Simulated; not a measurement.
# Cost against accuracy in the optics of C, part 2 of 2

How far do the settings move the optical read-outs of C?

DFT, PBE, plane-wave PAW, default files, scalar-relativistic, independent-particle optical response without local fields.

So far. Step 4 (Settings drawn wide): The strongest peak stays at 4.04 eV, at 2.1 times the base run's time.

**7. Uniaxial strain, x -4.0 %**

Deforming the cell changes overlaps and with them gaps and oscillator strengths.

Contents of input.yaml:

```yaml
crystal:
  lattice:
    - [2.3679702936, 0.0, 0.0]
    - [1.1839851468, 2.1361691975, 0.0]
    - [0.0, 0.0, 15.0]
  atoms:
    - { symbol: C, position: [0.0, 0.0, 0.5000001005] }
    - { symbol: C, position: [0.6666666667, 0.6666666667, 0.4999998995] }
kpoints:
  mp_grid: { grid: [17, 17, 1] }
scf:
  occupations: { method: fermi_dirac, width: 0.1 }
hamiltonian:
  xc: pbe
  pseudopotentials: { kind: paw }
output:
  optics:
    e_range: [0, 10]
    de: 0.05
    sigma: 0.05
    drude_damping: 0.03
    nscf_kmesh: { grid: [30, 30, 1] }
    bands: { spectra_wanted_up_to: 10 }
```

Run with:

```
$ dft run input.yaml --threads 4 --pin off --max-ram 8192MiB --backend cpu --events-out ev --progress --plain --runs-dir out
```

Numbers of over 12 decimals in the logs are rounded to 6 here.

Output:

```text
[...]
Crystal: 2 atoms, lattice volume = 75.876 Å³
Basis set: ecut = 420 eV, 1419 PW (Γ)
Bands: 8, of which v1, the nominal top of the filled ones, is band 4 counted from 1 (3 counted from 0)
[...]
k-points: 81 of 289
[...]
SCF 1 converged in 7 iterations: F = -501.783158 eV  dr2 = 3.88e-12
[...]
SCF converged after 7 iterations
Free energy (F): -501.783158 eV
[...]
Fermi energy:    -1.477738 eV
[...]
(head of the table of spectra)
# intraband_term = drude
# n_periodic_directions = 2
[...]
# eps1_interband_at_0_completed(xx yy zz) = 22.409656 18.578745 1.396144
# k_sum = mesh_cells
# eps2_relative_error = 0.0016
# drude_weight_relative_error = 0.0115
# eps1_interband_at_0_relative_error = 0.0037
# f_sum_interband_n_eff(xx yy zz) = 6.159587 6.196052 4.013714
# f_sum_interband_n_eff_momentum_only(xx yy zz) = 6.859183 6.958253 5.214328
# fermi_ev = -1.474611
# fermi_mp_grid = 30 30 1
# fermi_mp_shift = 0 0 0
# occupation_method = fermi_dirac
# smearing_width_ev = 1e-1
# drude_damping_ev = 3e-2
[...]
# drude_plasma_energy_ev(xx yy zz) = 0.766074 0.696602 0.000000
# f_sum_intraband_n_eff(xx yy zz) = 0.032295 0.026703 0.000000
# f_sum_n_eff(xx yy zz) = 6.191882 6.222755 4.013714 of n_electrons = 8.000000
```

It took 23 s on 4 threads of Arm Neoverse V1, shared host; peak memory 1 GiB; 88 s of CPU time.

Read-outs, printed or worked out from the files:

- strongest absorbance peak: 3.986 eV
- peak absorbance: 14.48 %
- spectra valid up to: 16.26 eV
- program's estimate of the k-sum error in Im epsilon: 0.16 %
- electrons in the f-sum: 6.192

The atoms keep their fractional positions in the strained cell; they aren't relaxed.

The strongest peak goes from 4.04 to 3.99 eV, at 2.6 times the base run's time.

**8. Functional r2SCAN**

The geometry of step 3 again, with the functional and the cutoff changed.

One rung up from the GGA: a meta-GGA.

This step: DFT, r2SCAN, plane-wave PAW, default files, scalar-relativistic, independent-particle optical response without local fields.

input.yaml, the sections that differ from step 7:

```yaml
crystal:
  lattice:
    - [2.4666357225, 0.0, 0.0]
    - [1.2333178612, 2.1361691975, 0.0]
    - [0.0, 0.0, 15.0]
  atoms:
    - { symbol: C, position: [0.0, 0.0, 0.5000001005] }
    - { symbol: C, position: [0.6666666667, 0.6666666667, 0.4999998995] }
kpoints:
  mp_grid: { grid: [16, 16, 1] }
hamiltonian:
  xc: r2scan
  pseudopotentials: { kind: paw }
# scf, output: as in step 7
```

Total energies of two functionals don't compare. The cutoff isn't typed and follows the default for these files.

Output:

```text
[...]
Crystal: 2 atoms, lattice volume = 79.037 Å³
Basis set: ecut = 500 eV, 2053 PW (Γ), exchange–correlation on 72×72×480 points (64 copies of the dense FFT grid, shifted against one another)
Bands: 8, of which v1, the nominal top of the filled ones, is band 4 counted from 1 (3 counted from 0)
[...]
k-points: 30 of 256
[...]
SCF 1 converged in 8 iterations: F = -503.301027 eV  dr2 = 2.37e-12
[...]
SCF converged after 8 iterations
Free energy (F): -503.301027 eV
[...]
Fermi energy:    -1.776615 eV
[...]
(head of the table of spectra)
# intraband_term = drude
# n_periodic_directions = 2
[...]
# eps1_interband_at_0_completed(xx yy zz) = 20.346462 20.346462 1.373545
# k_sum = mesh_cells
# eps2_relative_error = 0.0018
# drude_weight_relative_error = 0.0013
# eps1_interband_at_0_relative_error = 0.0037
# f_sum_interband_n_eff(xx yy zz) = 6.438068 6.438068 4.039120
# f_sum_interband_n_eff_momentum_only(xx yy zz) = 6.620999 6.620999 4.791466
# fermi_ev = -1.773372
# fermi_mp_grid = 30 30 1
# fermi_mp_shift = 0 0 0
# occupation_method = fermi_dirac
# smearing_width_ev = 1e-1
# drude_damping_ev = 3e-2
[...]
# drude_plasma_energy_ev(xx yy zz) = 0.730459 0.730459 0.000000
# f_sum_intraband_n_eff(xx yy zz) = 0.030585 0.030585 0.000000
# f_sum_n_eff(xx yy zz) = 6.468653 6.468653 4.039120 of n_electrons = 8.000000
```

Run time: 17 s. Hardware: 4 threads; peak memory 0.96 GiB; 64 s of CPU time.

Read-outs, printed or worked out from the files:

| Property | Result |
| --- | --- |
| strongest absorbance peak | 4.311 eV |
| peak absorbance | 13.94 % |
| bands summed | 16 |
| spectra valid up to | 15.93 eV |
| program's estimate of the k-sum error in Im epsilon | 0.18 % |
| electrons in the f-sum | 6.469 |

The absorbance of the free sheet has structure finer than the step of the table below, so its rows give means over 0.5 eV, whole bins alone (the curve runs from 0.3 to 10 eV). Peaks (eV: height): base run 4.05: 13.8; functional r2SCAN 4.30: 13.9.

The runs together. Table of absorbance of the free sheet by photon energy; means over each step:

| photon energy (eV) | base run (%) | functional r2SCAN (%) |
| --- | --- | --- |
| 1.0 | 2.35 | 2.33 |
| 1.5 | 2.56 | 2.52 |
| 2.0 | 2.86 | 2.77 |
| 2.5 | 3.33 | 3.15 |
| 3.0 | 4.12 | 3.76 |
| 3.5 | 5.70 | 4.81 |
| 4.0 | 9.84 | 7.49 |
| 4.5 | 5.33 | 8.91 |
| 5.0 | 3.12 | 4.26 |
| 5.5 | 2.07 | 2.73 |
| 6.0 | 1.46 | 1.90 |
| 6.5 | 1.06 | 1.38 |
| 7.0 | 0.794 | 1.03 |
| 7.5 | 0.605 | 0.785 |
| 8.0 | 0.468 | 0.610 |
| 8.5 | 0.367 | 0.480 |
| 9.0 | 0.291 | 0.382 |
| 9.5 | 0.233 | 0.308 |

The strongest peak goes from 4.04 to 4.31 eV, at 1.9 times the base run's time.

**9. Outcome**

| Quantity | Value |
| --- | --- |
| strongest absorbance peak | 4.04 eV |
| peak absorbance | 13.9 % |

In words: In the base run the highest peak of the absorbance, the carriers’ rise at the lowest energies apart, is 13.9 % of normally incident light, at 4.04 eV (E ∥ x, up to 10 eV). The carriers' damping of 0.03 eV is typed, not computed; it shapes the response at the lowest energies. In the base run the cell is 15.0 Å high, and the in-plane polarisability is (ε − 1) times that height over 4π; a run in another cell uses its own height. The bands touch at points that the ground state's mesh misses, so this is a semimetal, and its carriers come from the smearing. The Fermi-Dirac width of 0.1 eV acts as an electron temperature of 1200 K in the carriers' term.

[Logs are printed without paths, hosts, clocks, repeated set-up lines and the standing remarks that a program may print on its own settings, such as how far it seeks lower states.]

[Hosts, paths, dates, database ids (printed as entryN), source tags and the programs' standing remarks are cut or masked in the printed files.]
